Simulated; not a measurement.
**The valence band of VGe3 as photoemission sees it**

What would valence photoemission of VGe3 look like, and what sets its shape?

Method: DFT, PBE, plane-wave PAW, default files, scalar-relativistic, in the first sound run; inputs show where later runs differ.

The database entry behind the starting cell is an old determination (1944), so it need not match the best structure at ambient conditions.

## 1. The starting structure

Symmetry: Pm-3n, No. 223, cubic system. Conventional cell: a = 4.768 Å, b = 4.768 Å, c = 4.768 Å, α = 90.00°, β = 90.00°, γ = 90.00°. Nearest to Ge lie 2 Ge at 2.38 Å and 4 V at 2.67 Å. Nearest to V lie 12 Ge at 2.67 Å. Farther neighbours are not listed.

## 2. Self-consistent run, DOS and bands

The base run gives the projected DOS, from which the spectra are built. The DOS is taken on a denser mesh than the density.

input.yaml reads:

```yaml
crystal:
  lattice:
    - [4.768, 0.0, 0.0]
    - [0.0, 4.768, 0.0]
    - [0.0, 0.0, 4.768]
  atoms:
    - { symbol: Ge, position: [0.0, 0.5, 0.25] }
    - { symbol: Ge, position: [0.0, 0.5, 0.75] }
    - { symbol: Ge, position: [0.5, 0.25, 0.0] }
    - { symbol: Ge, position: [0.75, 0.0, 0.5] }
    - { symbol: Ge, position: [0.5, 0.75, 0.0] }
    - { symbol: Ge, position: [0.25, 0.0, 0.5] }
    - { symbol: V, position: [0.5, 0.5, 0.5], spin: 2.0 }
    - { symbol: V, position: [0.0, 0.0, 0.0], spin: 2.0 }
magnetization:
  spin_polarized: true
kpoints:
  mp_grid: { grid: [8, 8, 8] }
  band_path:
    path:
      - [[0.0, 0.0, 0.0], [0.0, 0.5, 0.0], [0.5, 0.5, 0.0], [0.0, 0.0, 0.0], [0.5, 0.5, 0.5], [0.0, 0.5, 0.0]]
      - [[0.5, 0.5, 0.5], [0.5, 0.5, 0.0]]
    npoints: 15
scf:
  occupations: { method: fermi_dirac, width: 0.05 }
  n_extra_bands: 20
hamiltonian:
  xc: pbe
  pseudopotentials: { kind: paw }
output:
  forces: true
  stress: true
  dos:
    projected: true
    de: 0.05
    e_range: [-30, 12]
    nscf_kmesh: { grid: [12, 12, 12] }
  fatbands: true
```

Launch:

```bash
> dft run input.yaml --threads 4 --pin off --max-ram 12288MiB --backend cpu --events-out ev --progress --plain --runs-dir out
```

Numbers of over 12 decimals in the logs are rounded to 6 here.

Log:

```text
scf.n_extra_bands = 20 over 55 filled bands (N_el = 110.0): the run solves 75 bands
Engine: dft, x86_64-unknown-linux-gnu
Pseudopotentials: kind: paw
Pseudopotential: Ge, paw, valence charge 14, recommended cutoff 420 eV (normal), Ge.paw
Pseudopotential: V, paw, valence charge 13, recommended cutoff 420 eV (normal), V.paw
Functional definition: PBE
  parameter kappa = 0.804
  parameter beta = 0.066725
  exchange = pbe_x(kappa = kappa, mu = beta*pi^2/3)
  correlation = pbe_c(beta = beta)
Crystal: 8 atoms, lattice volume = 108.395 Å³
Basis set: ecut = 420 eV, 2103 PW (Γ), exchange–correlation on 64×64×64 points (8 copies of the dense FFT grid, shifted against one another)
Bands: 75, of which v1, the nominal top of the filled ones, is band 55 counted from 1 (54 counted from 0)
Symmetry: 48 space group operations
Space group: Pm-3n (ITA 223), of the structure as read, at distance tolerance 4.8e-5 Å
Magnetic group: BNS 223.104 (UNI 1606), of the structure as read, at distance tolerance 4.8e-5 Å
k-points: 35 of 512
Non-local potential: Ge, projectors of the file, l = 0: 2, l = 1: 2, l = 2: 3, l = 3: 1
Non-local potential: V, projectors of the file, l = 0: 3, l = 1: 2, l = 2: 3, l = 3: 1
PAW form: soft (Blöchl's): semilocal exchange-correlation on the pseudo side does not see the compensation charge
PAW one-centre angular grid: Ge, 590 points (default); XC on 64 Gauss nodes
PAW one-centre angular grid: V, 590 points (default); XC on 64 Gauss nodes
Initial density: superposition of atomic densities (chi_scale 0.1, normalization cell)
Starting moments: Σ|m| = 4 μB on 2 of 8 sites
Initial wavefunctions: pseudopotential atomic-orbital guess
Functional: x = pbe(κ = 0.804, μ = 0.219515), c = pbe(β = 0.066725)
iter 1 solved again at ethr=1.43e-3 eV; its pass at ethr=3.10e-3 eV (dr2=1.57e0 eV) is discarded
SCF iter   1: F=—  HF=-31591.149638 eV  |F-HF|=—  |Δ(HF+E_count)|=         —  Δρ=5.32e-2 (↑5.32e-2 ↓2.72e-2)  dr2=1.57e0  dr2_m=1.32e0  M=2.351 μB ∫|m|=2.453 μB  β_m=0.30  ethr=1.43e-3  ⟨swp⟩=1.9  Hψ=23079  notcnv=0
Mixer restart at iter 1: flushing history
preconditioner: auto → Kerker (q_TF=auto, 2.735 Å⁻¹)  [metal: Δε(μ)=0.027 eV  Ē_g=21.883 eV  σ=0.050 eV  W_gap=0.13  n_scr=32 (ndim 8)  ℏωp=34.6 eV  f_vac=0.000  D(μ)=5.44/eV (n_scr^D=56)]
spin=Collinear: Kerker preconditioning applied to the charge; magnetization (m = ρ↑ − ρ↓) channel mixes plain (no charge-response kernel on spin).
SCF iter   2: F=—  HF=-31590.343853 eV  |F-HF|=—  |Δ(HF+E_count)|=   8.06e-1  Δρ=2.61e-2 (↑2.61e-2 ↓2.17e-2)  dr2=6.26e-1  dr2_m=4.04e-1  M=2.584 μB ∫|m|=2.749 μB  β_m=0.46  ethr=1.43e-3  ⟨swp⟩=2.0  Hψ=6868  notcnv=0  defer=1
SCF iter   3: F=—  HF=-31590.993166 eV  |F-HF|=—  |Δ(HF+E_count)|=   6.49e-1  Δρ=1.47e-2 (↑9.04e-3 ↓1.47e-2)  dr2=7.95e-1  dr2_m=3.88e-2  M=2.633 μB ∫|m|=2.889 μB  β_m=0.73  ethr=5.69e-4  ⟨swp⟩=2.0  Hψ=6624  notcnv=0  defer=483
SCF iter   4: F=—  HF=-31591.234151 eV  |F-HF|=—  |Δ(HF+E_count)|=   2.41e-1  Δρ=5.09e-3 (↑4.01e-3 ↓5.09e-3)  dr2=4.99e-2  dr2_m=1.96e-3  M=2.568 μB ∫|m|=2.816 μB  β_m=0.74  ethr=5.69e-4  ⟨swp⟩=3.0  Hψ=10444  notcnv=0  defer=649
SCF iter   5: F=—  HF=-31591.277836 eV  |F-HF|=—  |Δ(HF+E_count)|=   4.37e-2  Δρ=2.11e-3 (↑1.86e-3 ↓2.11e-3)  dr2=1.18e-2  dr2_m=1.98e-4  M=2.603 μB ∫|m|=2.859 μB  β_m=0.87  ethr=4.54e-5  ⟨swp⟩=2.1  Hψ=10367  notcnv=0  defer=740
SCF iter   6: F=—  HF=-31591.287274 eV  |F-HF|=—  |Δ(HF+E_count)|=   9.44e-3  Δρ=1.40e-3 (↑1.40e-3 ↓1.34e-3)  dr2=8.84e-3  dr2_m=6.77e-6  M=2.615 μB ∫|m|=2.875 μB  β_m=0.73  ethr=1.07e-5  ⟨swp⟩=2.0  Hψ=9339  notcnv=0  defer=741
SCF iter   7: F=—  HF=-31591.287061 eV  |F-HF|=—  |Δ(HF+E_count)|=   2.13e-4  Δρ=4.54e-4 (↑3.80e-4 ↓4.54e-4)  dr2=9.71e-4  dr2_m=2.80e-6  M=2.620 μB ∫|m|=2.884 μB  β_m=0.87  ethr=8.04e-6  ⟨swp⟩=2.0  Hψ=9031  notcnv=0  defer=740
SCF iter   8: F=—  HF=-31591.287459 eV  |F-HF|=—  |Δ(HF+E_count)|=   3.97e-4  Δρ=1.44e-4 (↑1.44e-4 ↓1.04e-4)  dr2=6.18e-5  dr2_m=6.28e-7  M=2.622 μB ∫|m|=2.888 μB  β_m=0.90  ethr=8.83e-7  ⟨swp⟩=2.0  Hψ=9150  notcnv=0  defer=740
SCF iter   9: F=—  HF=-31591.287419 eV  |F-HF|=—  |Δ(HF+E_count)|=   3.99e-5  Δρ=1.73e-5 (↑1.16e-5 ↓1.73e-5)  dr2=1.03e-6  dr2_m=3.51e-8  M=2.621 μB ∫|m|=2.887 μB  β_m=0.95  ethr=5.62e-8  ⟨swp⟩=2.0  Hψ=8982  notcnv=0  defer=740
SCF iter  10: F=—  HF=-31591.287419 eV  |F-HF|=—  |Δ(HF+E_count)|=   5.17e-8  Δρ=1.09e-5 (↑1.09e-5 ↓7.56e-6)  dr2=4.99e-7  dr2_m=3.37e-9  M=2.621 μB ∫|m|=2.887 μB  β_m=0.98  ethr=9.33e-10  ⟨swp⟩=2.0  Hψ=8183  notcnv=0  defer=740
SCF iter  11: F=—  HF=-31591.287419 eV  |F-HF|=—  |Δ(HF+E_count)|=   3.88e-8  Δρ=5.54e-6 (↑5.54e-6 ↓3.59e-6)  dr2=1.10e-7  dr2_m=1.09e-9  M=2.621 μB ∫|m|=2.887 μB  β_m=0.98  ethr=4.53e-10  ⟨swp⟩=1.3  Hψ=5296  notcnv=0  defer=740
SCF iter  12: F=—  HF=-31591.287419 eV  |F-HF|=—  |Δ(HF+E_count)|=   9.01e-9  Δρ=1.32e-6 (↑1.32e-6 ↓8.68e-7)  dr2=6.38e-9  dr2_m=5.84e-11  M=2.621 μB ∫|m|=2.887 μB  β_m=0.85  ethr=1.00e-10  ⟨swp⟩=1.9  Hψ=5509  notcnv=0  defer=740
SCF iter  13: F=-31591.287419 eV  HF=-31591.287419 eV  |F-HF|=6.91e-11  |Δ(HF+E_count)|=  4.73e-10  Δρ=1.07e-7 (↑1.02e-7 ↓1.07e-7)  dr2=6.49e-11  dr2_m=1.30e-13  M=2.621 μB ∫|m|=2.887 μB  ethr=5.80e-12  ⟨swp⟩=6.0  Hψ=20442  notcnv=0
SCF 1 converged in 13 iterations: F = -31591.287419 eV  dr2 = 6.49e-11
  greatest PAW one-centre occupation: 0.999 electrons in one spin orbital (limit 2), on the V atom at site 7 (counted from 0), in its partial waves of l = 0
NSCF: frozen V_eff on 92 k-points
NSCF: frozen V_eff on 84 k-points
SCF converged after 13 iterations
Magnetization: 2.6209 μB (56.3105 up, 53.6895 down)
Absolute magnetization: 2.8808 μB (∫|ρ↑−ρ↓|, with the PAW one-centre terms)
Spin contamination: 0.0803 ħ² per cell (⟨S²⟩ above its minimum at these occupations)
Per-site moments (μB) at R_I (Å): [(-0.0031766, 0.983400), (-0.0031766, 0.983400), (-0.0031766, 0.983400), (-0.0031766, 0.983400), (-0.0031766, 0.983400), (-0.0031766, 0.983400), (1.096295, 1.099475), (1.096295, 1.099475)]
Free energy (F): -31591.287419 eV
Harris-Foulkes:  -31591.287419 eV  (|F-HF|=6.91e-11)
Internal energy: -31591.248938 eV  (E = F + TS)
E sigma→0 (E₀):  -31591.268178 eV
Entropy (-TS):   -0.038481 eV (-4.810 meV/atom)
Fermi energy:    16.908734 eV
--- Per-component energies (eV) ---
  E_band       = -521.735178
  E_kinetic    = 1371.402955
  E_local      = -12979.659806  (includes V_loc(G=0)·N_el)
  E_nonlocal   = 2425.873937
  E_hartree    = 5835.509433
  E_xc         = -729.098984
  E_vxc        = -738.348687  (∫ρ·V_xc dr)
  E_paw        = -14345.305723  (= ΣΔE_a)
  E_vpaw       = -2272.024813  (= ΣTr[D̂ρ^β])
  E_aug_tail   = 0.002677  (compensation charges beyond the density's cutoff)
  E_ewald      = -13169.973426
  E_smearing   = -0.038481  (= −TS)
  E_closure    = 0.000000  (closes the sum)
  Σ components = -31591.287419   (vs F -31591.287419, Δ=0.00e0)
--- Forces (eV/Å), atoms counted from 1 ---
  atom   1  Ge     0.00000000     0.00000000     0.00000000
  atom   2  Ge     0.00000000     0.00000000    -0.00000000
  atom   3  Ge     0.00000000    -0.00000000     0.00000000
  atom   4  Ge    -0.00000000    -0.00000000     0.00000000
  atom   5  Ge    -0.00000000    -0.00000000     0.00000000
  atom   6  Ge    -0.00000000     0.00000000     0.00000000
  atom   7  V      0.00000000     0.00000000     0.00000000
  atom   8  V      0.00000000     0.00000000     0.00000000
  max |Σ_I F_I| component: 1.49e-16 eV/Å
--- Stress (GPa, compression-positive) ---
       28.483490       0.000000       0.000000
        0.000000      28.483490       0.000000
        0.000000       0.000000      28.483490
  P = ⅓ Tr σ = 28.4835 GPa (284.835 kbar)
--- Band table (eV; the first three rows and the last of 70) ---
  k-point 0 ↑: bands = [... 51 lower, 14.4117, 14.4117, 15.9229, 15.9229, 15.9229, 17.6447, 17.6447, 17.6447, ... 16 higher]
  k-point 1 ↑: bands = [... 51 lower, 15.1235, 15.2402, 15.8186, 15.9730, 15.9730, 16.6984, 17.5404, 17.5404, ... 16 higher]
  k-point 2 ↑: bands = [... 51 lower, 15.5397, 15.9879, 15.9879, 16.2530, 16.2530, 16.6347, 17.3019, 17.3019, ... 16 higher]
  k-point 34 ↓: bands = [... 51 lower, 16.9783, 16.9783, 16.9783, 16.9783, 16.9783, 19.0420, 19.0420, 19.0420, ... 16 higher]
```

Wall time 37 s (4 threads of AMD EPYC 9R14 (Zen 4), shared host); peak memory 0.99 GiB; 1.9 min of CPU time.

The column dr2 measures how far the density is from self-consistency, as an energy; F and HF (Harris–Foulkes) agree once it is small.

This step gave:

```yaml
free_energy: -31591.2874 eV
energy_at_zero_smearing: -31591.2682 eV
smearing_term_ts: 0.03848 eV
fermi_energy: 16.91 eV
magnetization: 2.621 μB
absolute_magnetization: 2.881 μB
site_moments: -0.003177, -0.003177, -0.003177, -0.003177, -0.003177, -0.003177, 1.096, 1.096 μB
symmetry_operations: 48
pressure: 28.48 GPa
zero_of_energy: Fermi level
share_of_occupied_states_in_no_projected_shell: 0.0043 of the occupied states in the window
dos_at_the_fermi_level: 4.522 states/eV/cell
```

The electronic bands at the labelled points (eV, zero at the Fermi level; # counts the bands kept):

```
          point  up #18  up #19  up #20  up #21  down #15  down #16  down #17  down #18
              Γ   -0.99    0.73    0.73    0.73     -2.50     -0.02     -0.02     -0.02
0.53 of the way   -0.56   -0.10    0.36    0.36     -0.52     -0.52      0.09      0.14
              X   -0.34    1.16    1.16    1.16      0.03      0.03      0.37      0.37
0.53 of the way   -0.33    1.04    1.04    1.50     -0.43     -0.21      0.55      0.68
              M   -0.34    0.85    1.74    1.86      0.15      0.15      0.60      0.82
0.53 of the way   -0.51    0.09    0.17    0.77     -0.79     -0.51      0.03      0.27
              Γ   -0.99    0.73    0.73    0.73     -2.50     -0.02     -0.02     -0.02
0.47 of the way   -0.67   -0.67    0.99    0.99     -0.50     -0.50      0.21      0.21
              R   -0.78    2.10    2.10    2.10      0.07      0.07      0.07      0.07
0.47 of the way   -0.55    0.70    0.70    1.69     -0.21     -0.21      0.49      0.49
              X   -0.34    1.16    1.16    1.16      0.03      0.03      0.37      0.37
      jump to R   -0.78    2.10    2.10    2.10      0.07      0.07      0.07      0.07
0.47 of the way   -0.52    1.14    1.34    1.50      0.33      0.37      0.39      0.39
              M   -0.34    0.85    1.74    1.86      0.15      0.15      0.60      0.82
```

Of the projections kept (Ge s, Ge p, V s, V d, not projected), the largest for each band there; the rest of the weight can lie on other orbitals:

```
point    up #18     up #19     up #20     up #21   down #15   down #16   down #17   down #18
    Γ  V d 0.84  Ge p 0.87  Ge p 0.87  Ge p 0.87  Ge s 0.61   V d 0.78   V d 0.78   V d 0.78
    X  V d 0.59   V d 0.85   V d 0.85   V d 0.47  Ge p 0.67  Ge p 0.67  Ge p 0.50  Ge p 0.50
    M  V d 0.98  Ge p 0.65   V d 0.73  Ge p 0.43   V d 0.75   V d 0.75   V d 0.91   V d 0.97
    Γ  V d 0.84  Ge p 0.87  Ge p 0.87  Ge p 0.87  Ge s 0.61   V d 0.78   V d 0.78   V d 0.78
    R  V d 0.78  Ge p 0.65  Ge p 0.65  Ge p 0.65   V d 0.68   V d 0.68   V d 0.68   V d 0.68
    X  V d 0.59   V d 0.85   V d 0.85   V d 0.47  Ge p 0.67  Ge p 0.67  Ge p 0.50  Ge p 0.50
```

The DOS has structure finer than the step of the table below, so its rows give means over 1 eV, whole bins alone (the curve runs from -26.7 to 7.28 eV). Peaks (eV: height): total -24.8: 244; Ge 4p -5.9: 2.42, -3.8: 2.66, -2.9: 3.59, 5.8: 3.80; V 3d -0.5: 5.90, 0.5: 3.70, 1.4: 3.84, 2.0: 4.29; Ge 4s -12.2: 1.10, -10.7: 1.29, -6.8: 1.53, 1.0: 1.10; V 4p* -0.5: 0.208, 3.1: 0.346, 4.6: 0.536, 5.8: 0.531.

* holds the states left over by the projection beside any projected weight of its own. DOS against E, zero at the Fermi level; means over each step; values in states/eV/cell:

```
E (eV)  total   Ge 4p     V 3d   Ge 4s    V 4p*     V 4s    Ge 3d
   -26      0       0        0       0        0        0        0
   -25   60.0  0.0435   0.0104  0.0170  0.00461  0.00580     59.9
   -24      0       0        0       0        0        0        0
   -23      0       0        0       0        0        0        0
   -22      0       0        0       0        0        0        0
   -21      0       0        0       0        0        0        0
   -20      0       0        0       0        0        0        0
   -19      0       0        0       0        0        0        0
   -18      0       0        0       0        0        0        0
   -17      0       0        0       0        0        0        0
   -16      0       0        0       0        0        0        0
   -15  0.164  0.0169   5.7e-5   0.100   2.1e-4   0.0467        0
   -14  0.751   0.190  0.00213   0.428  0.00328    0.126  0.00100
   -13   1.18   0.420   0.0103   0.650  0.00984   0.0895  0.00210
   -12   1.56   0.602   0.0280   0.877   0.0187   0.0335  0.00368
   -11   1.66   0.690   0.0819   0.839   0.0134   0.0325  0.00361
   -10   1.53   0.616   0.0996   0.789   0.0111   0.0129  0.00348
    -9   1.33   0.590   0.0898   0.616  0.00886   0.0219  0.00243
    -8   1.80   0.829    0.117   0.794   0.0141   0.0447  0.00322
    -7   1.97   0.755    0.155    1.02   0.0246   0.0189  0.00414
    -6   1.66    1.24    0.149   0.217   0.0165   0.0414  0.00252
    -5   2.60    1.73    0.319   0.453   0.0337   0.0673  0.00464
    -4   3.02    1.96    0.504   0.438   0.0491   0.0639  0.00552
    -3   3.74    2.37    0.980   0.276   0.0705   0.0373  0.00670
    -2   3.89    1.74     1.72   0.301   0.0811   0.0388  0.00621
    -1   4.49    1.26     2.69   0.350    0.115   0.0685  0.00468
     0   5.12    1.53     2.91   0.430    0.172   0.0678  0.00484
     1   4.26   0.994     2.45   0.674    0.121   0.0193  0.00313
     2   5.13    1.27     2.90   0.685    0.204   0.0631  0.00362
     3   4.90    2.00     1.85   0.525    0.306    0.215  0.00380
     4   3.68    1.92    0.946   0.342    0.309    0.159  0.00248
     5   4.54    2.68    0.866   0.265    0.451    0.282  0.00229
     6   4.94    3.26    0.571   0.173    0.493    0.437  0.00200
```

Sums over each group's atoms; a table of it gives point samples, which can step over narrow peaks. Table of DOS of the group by E, zero at the Fermi level; values in states/eV:

```
E (eV)  Ge1: Ge 4p  V7: V 3d  Ge1: Ge 4s  V7: V 4s  Ge1: Ge 3d
   -16           0         0           0         0           0
   -14       0.190   0.00190       0.431     0.129      9.9e-4
   -12       0.664    0.0299       0.966    0.0315     0.00410
   -10       0.579    0.0923       0.733    0.0106     0.00320
    -8       0.844     0.118       0.789    0.0475     0.00322
    -6        1.66     0.169       0.219    0.0502     0.00290
    -4        2.16     0.529       0.492    0.0760     0.00603
    -2        1.83      1.87       0.328    0.0427     0.00663
     0        1.49      2.29       0.384    0.0711     0.00444
     2        1.24      3.09       0.652    0.0470     0.00358
     4        1.77     0.882       0.327     0.153     0.00242
     6        3.50     0.595       0.156     0.444     0.00199
```

Simulated valence spectra by photon energy, shown to 13 eV, since a deeper line would dwarf them at some energies; the 100 % can be that line's tail at the edge; this run's widths, added to any smearing of the DOS itself: Gaussian 0.2 eV, Lorentzian 0.2 eV plus 0.03 an eV of depth. The intensity by binding energy, zero at the Fermi level; values in % of the maximum within 13 eV:

```
binding energy (eV)  21.2 eV  40.8 eV  1486.7 eV  8047.8 eV
                 -1     2.17     2.00       4.88       2.62
                  0     35.8     33.5       47.0       33.6
                  1     62.9     60.9       73.8       51.3
                  2     54.0     46.1       80.6       56.2
                  3     43.9     28.6       90.9       64.9
                  4     28.5     15.8       81.5       70.6
                  5     21.8     10.5       73.3       67.3
                  6     15.4     6.20       55.5       48.6
                  7     10.7     6.05       76.2       99.6
                  8     9.52     4.73       65.5       81.3
                  9     7.20     3.74       53.6       66.1
                 10     7.11     3.88       60.5       76.8
                 11     6.22     3.57       65.3       82.6
                 12        -     2.34       63.2       80.8
```

Maxima picked by a test of local sharpness, so broad peaks and shoulders can be missing; peaks within 0.45 eV of a curve's cut are left out. Valence peaks, by row:

```
photon energy (eV)  binding energy (eV)  height (% of the maximum within 13 eV)  main shell  its share (%)
              21.2                 10.6                                    8.41       Ge 4p           71.5
              21.2                    5                                    21.8       Ge 4p          64.98
              21.2                 2.85                                   46.17        V 3d          54.36
              21.2                 1.85                                   56.27        V 3d          73.62
              21.2                  0.6                                     100        V 3d          87.01
              40.8                 24.9                                   84.53       Ge 3d          99.73
              40.8                10.55                                   4.517        V 3d          60.86
              40.8                 6.95                                   6.112        V 3d          70.67
              40.8                 1.85                                   48.69        V 3d          95.97
              40.8                  0.6                                     100        V 3d          98.14
              1487                 24.9                                    4925       Ge 3d          99.97
              1487                12.15                                   64.48       Ge 4s          64.35
              1487                10.65                                   75.76       Ge 4s          64.05
              1487                 7.05                                   76.56       Ge 4s          64.83
              1487                    5                                   73.42       Ge 4p           57.2
              1487                  3.8                                   86.22       Ge 4p          61.62
              1487                  2.9                                   93.12       Ge 4p          67.55
              1487                 1.85                                   82.69       Ge 4p          52.82
              1487                 0.55                                     100       Ge 4p          38.15
              8048                 24.9                                   461.5       Ge 3d          99.65
              8048                12.15                                   82.66       Ge 4s          87.96
              8048                10.65                                    97.6       Ge 4s          87.13
              8048                 7.05                                     100       Ge 4s          86.98
              8048                 4.95                                   67.39       Ge 4s          60.84
              8048                 3.85                                   72.56       Ge 4s          54.81
              8048                 2.95                                   65.78       Ge 4p          55.39
              8048                 1.85                                   58.44       Ge 4s          52.54
              8048                  0.4                                   64.86       Ge 4s          59.88
```

[end of part 1 of 6]

[Logs are printed without paths, hosts, clocks, repeated set-up lines and the standing remarks that a program may print on its own settings, such as how far it seeks lower states.]

[Hosts, paths, dates, database ids (printed as entryN), source tags and the programs' standing remarks are cut or masked in the printed files.]

[Maps of the electrostatic potential energy from the program leave out the sawtooth potential of an applied field or a dipole correction, so their vacuum need not be flat; work functions include it.]

[Peak lists hold at most the 14 tallest peaks of each spectrum; further lines can be left out.]
